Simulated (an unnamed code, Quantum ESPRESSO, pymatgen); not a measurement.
# Which functional reproduces the cell of SrMoO4?

A determination of SrMoO4 (doi:10.1107/S0021889813020335, 2013; from the Crystallography Open Database) has the symmetry I4_1/a by its coordinates and, in the standard setting, a = 5.4026 Å, c = 12.0411 Å, at 298 K. The entry comes from a compilation or from a paper whose title names another subject. Of 2 other database entries left by a screen for date, conditions and known doubts (one for each paper, copies merged, outliers from papers on other subjects dropped), 2 agree within 0.3 % on the edges; their volumes differ by -0.7 to -0.4 %. The calculations give a static lattice, without the thermal and zero-point expansion that the measured cell holds, so a cell somewhat smaller than measured can be the better one. How near does each level of theory come, and at what cost?

Program: the unnamed code. Level of theory: plane-wave DFT, scalar-relativistic, without spin-orbit coupling; levels PBEsol, LDA and r2SCAN, program as each step says. Results are calculated unless marked as measured.

### Step 1. The starting structure

The structure is tetragonal, space group I4_1/a (No. 88). The conventional cell has a = 5.403 Å, b = 5.403 Å, c = 12.041 Å, α = 90.00°, β = 90.00°, γ = 90.00°. Nearest to Sr lie 8 O at 2.62 to 2.63 Å. Mo has 4 O at 1.73 Å nearest. Nearest to O lie 1 Mo at 1.73 Å and 2 Sr at 2.62 to 2.63 Å. Farther neighbours and most contacts between anions are not listed.

### Step 2. PBEsol, the base run

PBEsol is the base level; it sets the cell against which the other runs are read. The cutoff is 420 eV.

Contents of input.yaml:

```yaml
crystal:
  lattice:
    - [-2.7013235, 2.7013235, 6.02056]
    - [2.7013235, -2.7013235, 6.02056]
    - [2.7013235, 2.7013235, -6.02056]
  atoms:
    - { symbol: Sr, position: [0.75, 0.25, 0.5] }
    - { symbol: Sr, position: [0.0, 0.0, 0.0] }
    - { symbol: Mo, position: [0.25, 0.75, 0.5] }
    - { symbol: Mo, position: [0.5, 0.5, 0.0] }
    - { symbol: O, position: [0.03489, 0.9031, 0.59539] }
    - { symbol: O, position: [0.6531, 0.55771, 0.36821] }
    - { symbol: O, position: [0.30771, 0.4395, 0.40461] }
    - { symbol: O, position: [0.1895, 0.28489, 0.63179] }
    - { symbol: O, position: [0.71511, 0.3469, 0.90461] }
    - { symbol: O, position: [0.0969, 0.69229, 0.13179] }
    - { symbol: O, position: [0.44229, 0.8105, 0.09539] }
    - { symbol: O, position: [0.5605, 0.96511, 0.86821] }
kpoints:
  mp_grid: { grid: [7, 7, 7] }
scf:
  occupations: { method: fermi_dirac, width: 0.05 }
hamiltonian:
  xc: pbesol
  pseudopotentials: { kind: paw, paw: { folder: soft_1 }, xc_functional: pbe }
relax:
  f_tol: 0.01
  max_steps: 60
  cell: { stress_tol: 0.02 }
output:
  forces: true
  stress: true
```

The run is started by

```console
$ dft run input.yaml --threads 4 --pin off --max-ram 8192MiB --backend cpu --events-out ev --progress --plain --runs-dir out
```

Numbers of over 12 decimals in the logs are rounded to 6 here.

The log of the run:

```text
Engine: dft, aarch64-unknown-linux-gnu
Pseudopotentials: kind: paw
Pseudopotential: Sr, paw, valence charge 10, recommended cutoff 420 eV (normal), soft_1/Sr.paw
Pseudopotential: Mo, paw, valence charge 14, recommended cutoff 420 eV (normal), soft_1/Mo.paw
Pseudopotential: O, paw, valence charge 6, recommended cutoff 420 eV (normal), soft_1/O.paw
Functional definition: PBEsol
  exchange = pbesol_x
  correlation = pbesol_c
Crystal: 12 atoms, lattice volume = 175.732 Å³
Basis set: ecut = 420 eV, 3437 PW (Γ), exchange–correlation on 96×96×96 points (8 copies of the dense FFT grid, shifted against one another)
Bands: 60, of which v1, the nominal top of the filled ones, is band 48 counted from 1 (47 counted from 0)
Symmetry: 8 space group operations
Space group: I41/a (ITA 88), of the structure as read, at distance tolerance 5.6e-5 Å
k-points: 52 of 343
Non-local potential: Sr, projectors of the file, l = 0: 3, l = 1: 2, l = 2: 2
Non-local potential: Mo, projectors of the file, l = 0: 3, l = 1: 2, l = 2: 2, l = 3: 1
Non-local potential: O, projectors of the file, l = 0: 2, l = 1: 2, l = 2: 1
PAW form: soft (Blöchl's): semilocal exchange-correlation on the pseudo side does not see the compensation charge
PAW frozen core: Sr, regenerated for the run's functional, and the local potential with it (the file was generated under x = pbe(κ = 0.804, μ = 0.219515), c = pbe(β = 0.066725))
PAW frozen core: Mo, regenerated for the run's functional, and the local potential with it (the file was generated under x = pbe(κ = 0.804, μ = 0.219515), c = pbe(β = 0.066725))
PAW frozen core: O, regenerated for the run's functional, and the local potential with it (the file was generated under x = pbe(κ = 0.804, μ = 0.219515), c = pbe(β = 0.066725))
PAW one-centre angular grid: Sr, 110 points (default); XC on 64 Gauss nodes
PAW one-centre angular grid: Mo, 590 points (default); XC on 64 Gauss nodes
PAW one-centre angular grid: O, 110 points (default); XC on 64 Gauss nodes
Initial density: superposition of atomic densities (chi_scale 0.1, normalization cell, long waves kept (reshape's long-wave potential 0.03 eV rms))
Initial wavefunctions: pseudopotential atomic-orbital guess
Functional: x = pbesol(κ = 0.804, μ = 0.123457), c = pbesol(β = 0.046)
SCF iter   1: F=—  HF=-21285.227554 eV  |F-HF|=—  |Δ(HF+E_count)|=         —  Δρ=1.03e-1  dr2=3.41e1  ethr=3.10e-3  ⟨swp⟩=14.0  Hψ=18621  notcnv=0
preconditioner: auto → Resta (q_TF=auto, 2.467 Å⁻¹)  ε∞=4.1  [insulator: Δε(μ)=5.377 eV  Ē_g=13.880 eV  σ=0.050 eV  W_gap=1.00  n_scr=36 (ndim 8)  ℏωp=24.4 eV  f_vac=0.000  D(μ)=0.00/eV (n_scr^D=0)  ε∞_Penn≈4.1]
SCF iter   2: F=—  HF=-21278.001175 eV  |F-HF|=—  |Δ(HF+E_count)|=    7.23e0  Δρ=5.60e-2  dr2=4.43e0  ethr=3.10e-3  ⟨swp⟩=4.1  Hψ=7358  notcnv=0  defer=400
SCF iter   3: F=—  HF=-21276.999194 eV  |F-HF|=—  |Δ(HF+E_count)|=    1.00e0  Δρ=2.16e-2  dr2=1.11e0  ethr=3.10e-3  ⟨swp⟩=2.4  Hψ=4494  notcnv=0  defer=410
SCF iter   4: F=—  HF=-21276.715200 eV  |F-HF|=—  |Δ(HF+E_count)|=   2.84e-1  Δρ=8.41e-3  dr2=1.42e-1  ethr=1.15e-3  ⟨swp⟩=2.1  Hψ=5075  notcnv=0  defer=412
SCF iter   5: F=—  HF=-21276.693226 eV  |F-HF|=—  |Δ(HF+E_count)|=   2.20e-2  Δρ=1.38e-3  dr2=7.09e-3  ethr=1.48e-4  ⟨swp⟩=2.1  Hψ=4490  notcnv=0  defer=412
SCF iter   6: F=—  HF=-21276.695300 eV  |F-HF|=—  |Δ(HF+E_count)|=   2.07e-3  Δρ=3.56e-4  dr2=3.13e-4  ethr=7.39e-6  ⟨swp⟩=2.1  Hψ=4778  notcnv=0  defer=412
SCF iter   7: F=—  HF=-21276.695617 eV  |F-HF|=—  |Δ(HF+E_count)|=   3.17e-4  Δρ=9.19e-5  dr2=1.97e-5  ethr=3.26e-7  ⟨swp⟩=2.8  Hψ=5488  notcnv=0  defer=412
SCF iter   8: F=—  HF=-21276.695430 eV  |F-HF|=—  |Δ(HF+E_count)|=   1.86e-4  Δρ=2.22e-5  dr2=1.27e-6  ethr=2.06e-8  ⟨swp⟩=2.0  Hψ=4792  notcnv=0  defer=412
SCF iter   9: F=-21276.695431 eV  HF=-21276.695431 eV  |F-HF|=2.67e-8  |Δ(HF+E_count)|=   8.73e-7  Δρ=4.08e-6  dr2=3.08e-8  ethr=1.04e-10  ⟨swp⟩=4.0  Hψ=13389  notcnv=0
SCF 1 converged in 9 iterations: F = -21276.695431 eV  dr2 = 3.08e-8
  greatest PAW one-centre occupation: 0.999 electrons in one spin orbital (limit 2), on the Mo atom at site 3 (counted from 0), in its partial waves of l = 0
relax step   1: F+E_penalty+E_count = -21276.69543126 eV  Δ(F+E_penalty+E_count) = +0.000e0 eV  max|allowed force component| = 1.549e0 eV/Å  Δτ_max = 0.0000 Å  P = +6.401 GPa  Ω = 175.732 Å³  (9 SCF iters, dr2 threshold 1.00e-7 eV, accepted)
[... from here on, the SCF cycles and remarks between the steps are left out ...]
relax step   2: F+E_penalty+E_count = -21276.94952392 eV  Δ(F+E_penalty+E_count) = -2.541e-1 eV  max|allowed force component| = 1.765e-1 eV/Å  Δτ_max = 0.0989 Å  P = +3.599 GPa  Ω = 166.383 Å³  energy of the carried Pulay correction = +2.008e-2 eV  (7 SCF iters, dr2 threshold 1.20e-6 eV, accepted)
relax step   3: F+E_penalty+E_count = -21277.06078242 eV  Δ(F+E_penalty+E_count) = -1.113e-1 eV  max|allowed force component| = 4.498e-2 eV/Å  Δτ_max = 0.1004 Å  P = -0.089 GPa  Ω = 172.440 Å³  energy of the carried Pulay correction = +6.949e-3 eV  (7 SCF iters, dr2 threshold 1.20e-6 eV, accepted)
relax step   4: F+E_penalty+E_count = -21277.06522699 eV  Δ(F+E_penalty+E_count) = -4.445e-3 eV  max|allowed force component| = 1.362e-2 eV/Å  Δτ_max = 0.0252 Å  P = +0.061 GPa  Ω = 172.482 Å³  energy of the carried Pulay correction = +6.859e-3 eV  (6 SCF iters, dr2 threshold 1.26e-7 eV, accepted)
relax step   5: F+E_penalty+E_count = -21277.06524016 eV  Δ(F+E_penalty+E_count) = -1.317e-5 eV  max|allowed force component| = 3.855e-3 eV/Å  Δτ_max = 0.0015 Å  P = +0.009 GPa  Ω = 172.523 Å³  energy of the carried Pulay correction = +6.771e-3 eV  (5 SCF iters, dr2 threshold 1.16e-8 eV, accepted)
relax step   6: F+E_penalty+E_count = -21277.05909460 eV  Δ(F+E_penalty+E_count) = +6.146e-3 eV  max|allowed force component| = 3.762e-3 eV/Å  Δτ_max = 0.0000 Å  P = -0.054 GPa  Ω = 172.523 Å³  stress off target by 8.63e-2 GPa  SCF on the basis re-selected at this cell (its energy is not comparable with the rows above)  (6 SCF iters)
relax step   7: F+E_penalty+E_count = -21277.05938989 eV  Δ(F+E_penalty+E_count) = -2.953e-4 eV  max|allowed force component| = 1.732e-3 eV/Å  Δτ_max = 0.0011 Å  P = -0.007 GPa  Ω = 172.417 Å³  energy of the carried Pulay correction = +2.318e-4 eV  (5 SCF iters, dr2 threshold 1.86e-8 eV, accepted)
relax step   8: F+E_penalty+E_count = -21277.05912928 eV  Δ(F+E_penalty+E_count) = +2.606e-4 eV  max|allowed force component| = 1.730e-3 eV/Å  Δτ_max = 0.0000 Å  P = -0.008 GPa  Ω = 172.417 Å³  stress off target by 2.36e-2 GPa  SCF on the basis re-selected at this cell (its energy is not comparable with the rows above)  (7 SCF iters)
relax step   9: F+E_penalty+E_count = -21277.05920309 eV  Δ(F+E_penalty+E_count) = -7.381e-5 eV  max|allowed force component| = 1.325e-4 eV/Å  Δτ_max = 0.0006 Å  P = +0.001 GPa  Ω = 172.388 Å³  energy of the carried Pulay correction = +6.536e-5 eV  (6 SCF iters, dr2 threshold 1.39e-9 eV, accepted)
relax step  10: F+E_penalty+E_count = -21277.05912498 eV  Δ(F+E_penalty+E_count) = +7.811e-5 eV  max|allowed force component| = 1.299e-4 eV/Å  Δτ_max = 0.0000 Å  P = +0.001 GPa  Ω = 172.388 Å³  stress off target by 2.65e-3 GPa  SCF on the basis re-selected at this cell (its energy is not comparable with the rows above)  (6 SCF iters)
basis re-selected at this cell: Δ(F+E_penalty+E_count) = +7.811e-5 eV, ΔP = -0.000 GPa vs the last step (what re-selecting the basis moved, of the pressure what is left beyond the Pulay correction that the steps carried, after the strain that the cell walked since its last selection, with what the two solves' SCF thresholds leave and, on support functions, any second-order correction that the steps lacked; it is no m [...]
SCF converged after 6 iterations
Free energy (F): -21277.059125 eV
Harris-Foulkes:  -21277.059125 eV  (|F-HF|=0.00e0)
Internal energy: -21277.059125 eV  (E = F + TS)
E sigma→0 (E₀):  -21277.059125 eV
Fermi energy:    8.306948 eV
--- Per-component energies (eV) ---
  E_band       = -691.128425
  E_kinetic    = 2650.488529
  E_local      = -7089.706556  (includes V_loc(G=0)·N_el)
  E_nonlocal   = 1183.639295
  E_hartree    = 2392.344869
  E_xc         = -1261.516873
  E_vxc        = -1471.754496  (∫ρ·V_xc dr)
  E_paw        = -12839.461289  (= ΣΔE_a)
  E_vpaw       = -748.491051  (= ΣTr[D̂ρ^β])
  E_aug_tail   = 0.006223  (compensation charges beyond the density's cutoff)
  E_ewald      = -6313.822922
  E_core_change = 0.969599  (= ΣΔE_core)
  E_smearing   = -0.000000  (= −TS)
  E_closure    = -0.000000  (closes the sum)
  Σ components = -21277.059125   (vs F -21277.059125, Δ=0.00e0)
--- Forces (eV/Å), atoms counted from 1 ---
  atom   1  Sr    -0.00000000     0.00000000     0.00000000
  atom   2  Sr    -0.00000000     0.00000000     0.00000000
  atom   3  Mo     0.00000000    -0.00000000     0.00000000
  atom   4  Mo     0.00000000     0.00000000     0.00000000
  atom   5  O      0.00012994     0.00000470    -0.00008855
  atom   6  O     -0.00000470     0.00012994    -0.00008855
  atom   7  O     -0.00012994    -0.00000470    -0.00008855
  atom   8  O      0.00000470    -0.00012994    -0.00008855
  atom   9  O     -0.00012994    -0.00000470     0.00008855
  atom  10  O      0.00000470    -0.00012994     0.00008855
  atom  11  O      0.00012994     0.00000470     0.00008855
  atom  12  O     -0.00000470     0.00012994     0.00008855
  max |Σ_I F_I| component: 1.60e-17 eV/Å
--- Stress (GPa, compression-positive) ---
        0.002650      -0.000000       0.000000
        0.000000       0.002650       0.000000
        0.000000       0.000000      -0.002588
  P = ⅓ Tr σ = 0.0009 GPa (0.009 kbar)
--- Relaxed structure (7 steps of the walk, 7 accepted, 3 SCFs on fresh bases) ---
  F+E_penalty+E_count = -21277.05912498 eV   max|allowed force component| = 1.299e-4 eV/Å   (the final SCF, on the basis selected at the relaxed cell)
  cell:  # Å, volume = 172.3878 Å³
    - [-2.691131, 2.691131, 5.950821]
    - [2.691131, -2.691131, 5.950821]
    - [2.691131, 2.691131, -5.950821]
  atoms:
    - { symbol: Sr, position: [0.75, 0.250000, 0.5] }
    - { symbol: Sr, position: [0, -2.3822372840540695e-19, -3.4784500368828967e-19] }
    - { symbol: Mo, position: [0.250000, 0.75, 0.5] }
    - { symbol: Mo, position: [0.5, 0.5, -3.4784500368828717e-19] }
    - { symbol: O, position: [0.028163, 0.904896, 0.597504] }
    - { symbol: O, position: [0.654896, 0.557393, 0.376733] }
    - { symbol: O, position: [0.307393, 0.430660, 0.402496] }
    - { symbol: O, position: [0.180660, 0.278163, 0.623267] }
    - { symbol: O, position: [0.721837, 0.345104, 0.902496] }
    - { symbol: O, position: [0.095104, 0.692607, 0.123267] }
    - { symbol: O, position: [0.442607, 0.819340, 0.097504] }
    - { symbol: O, position: [0.569340, 0.971837, 0.876733] }
```

Run time: 90 s. Hardware: 4 threads of Arm Neoverse V1, shared host; peak memory 0.84 GiB; 5.8 min of CPU time.

The PAW files were generated with PBE; the program regenerates their frozen core and local potential for this functional.

The steps of the relaxation:

```
step  energy less that of the first step (eV)  largest force component (eV/Å)  pressure (GPa)  volume (Å³)
   1                                   0.0000                          1.5486            6.40       175.73
   2                                  -0.2541                          0.1765            3.60       166.38
   3                                  -0.3654                          0.0450           -0.09       172.44
   4                                  -0.3698                          0.0136            0.06       172.48
   5                                  -0.3698                          0.0039            0.01       172.52
  6*                                  -0.3637                          0.0038           -0.05       172.52
   7                                  -0.3640                          0.0017           -0.01       172.42
  8*                                  -0.3637                          0.0017           -0.01       172.42
   9                                  -0.3638                          0.0001            0.00       172.39
 10*                                  -0.3637                          0.0001            0.00       172.39
```

Relaxation steps marked * repeat the geometry before them on a plane-wave basis chosen anew for their cell, so energy and pressure can jump there.

Forces are held to the 8 operations that the run works with; a distortion that breaks them can't arise in this run.

```
conventional cell, symmetrised  before   after  change
                         a (Å)   5.403   5.382  -0.4 %
                         b (Å)   5.403   5.382  -0.4 %
                         c (Å)  12.041  11.902  -1.2 %
              volume (Å³/atom)   14.64   14.37  -1.9 %
```

The atoms that moved most (Å, as changes of fractional coordinates times the final cell):

```
atom      dx      dy      dz  length
  O8  -0.017  -0.029  -0.042   0.054
  O5   0.029  -0.017  -0.042   0.054
  O7  -0.029   0.017  -0.042   0.054
  O6   0.017   0.029  -0.042   0.054
 O10  -0.017  -0.029   0.042   0.054
 O12   0.017   0.029   0.042   0.054
 O11   0.029  -0.017   0.042   0.054
  O9  -0.029   0.017   0.042   0.054
```

The relaxed structure:

```
Sr Mo O
1.0
    -2.69113    2.69113    5.95082
     2.69113   -2.69113    5.95082
     2.69113    2.69113   -5.95082
Sr Mo O
2 2 8
Direct
  0.75000 0.25000 0.50000
  0.00000 0.00000 0.00000
  0.25000 0.75000 0.50000
  0.50000 0.50000 0.00000
  0.02816 0.90490 0.59750
  0.65490 0.55739 0.37673
  0.30739 0.43066 0.40250
  0.18066 0.27816 0.62327
  0.72184 0.34510 0.90250
  0.09510 0.69261 0.12327
  0.44261 0.81934 0.09750
  0.56934 0.97184 0.87673
```

Conventional cell: a = 5.3823 Å (-0.38 %), c = 11.9016 Å (-1.16 %); volume 14.366 Å³ an atom.

PBEsol: volume error -1.9 %.

### Step 3. LDA

The local density approximation comes next; it usually gives cells that are too small.

Changes to input.yaml since step 2:

```diff
@@ -23,3 +23,3 @@
 hamiltonian:
-  xc: pbesol
+  xc: lda
   pseudopotentials: { kind: paw, paw: { folder: soft_1 }, xc_functional: pbe }
```

The log of the run:

```text
[...]
Crystal: 12 atoms, lattice volume = 175.732 Å³
Basis set: ecut = 420 eV, 3437 PW (Γ)
Bands: 60, of which v1, the nominal top of the filled ones, is band 48 counted from 1 (47 counted from 0)
Symmetry: 8 space group operations
[...]
k-points: 52 of 343
[...]
- { symbol: O, position: [0.020583, 0.901995, 0.590157] }
    - { symbol: O, position: [0.651995, 0.561837, 0.381412] }
    - { symbol: O, position: [0.311837, 0.430425, 0.409843] }
    - { symbol: O, position: [0.180425, 0.270583, 0.618588] }
    - { symbol: O, position: [0.729417, 0.348005, 0.909843] }
    - { symbol: O, position: [0.098005, 0.688163, 0.118588] }
    - { symbol: O, position: [0.438163, 0.819575, 0.090157] }
    - { symbol: O, position: [0.569575, 0.979417, 0.881412] }
[key lines of the parts left out:]
SCF converged after 7 iterations
Free energy (F): -21027.536016 eV
Fermi energy:    8.640166 eV
P = ⅓ Tr σ = -0.0141 GPa (-0.141 kbar)
```

It took 79 s on 4 threads; peak memory 0.8 GiB; 5.2 min of CPU time.

Conventional cell: a = 5.3171 Å (-1.58 %), c = 11.6430 Å (-3.31 %); volume 13.715 Å³ an atom.

LDA: volume error -6.3 %, against -1.9 % for PBEsol; the edges move by 2.17 % at most.

(Part 1 of 2 ends here.)

[Logs are printed without paths, hosts, clocks, repeated set-up lines and the standing remarks that a program may print on its own settings, such as how far it seeks lower states.]

[Hosts, paths, dates, database ids (printed as entryN), source tags and the programs' standing remarks are cut or masked in the printed files.]

[Quantum ESPRESSO's closing line is left out.]

[This study's Quantum ESPRESSO runs used version 7.5.]
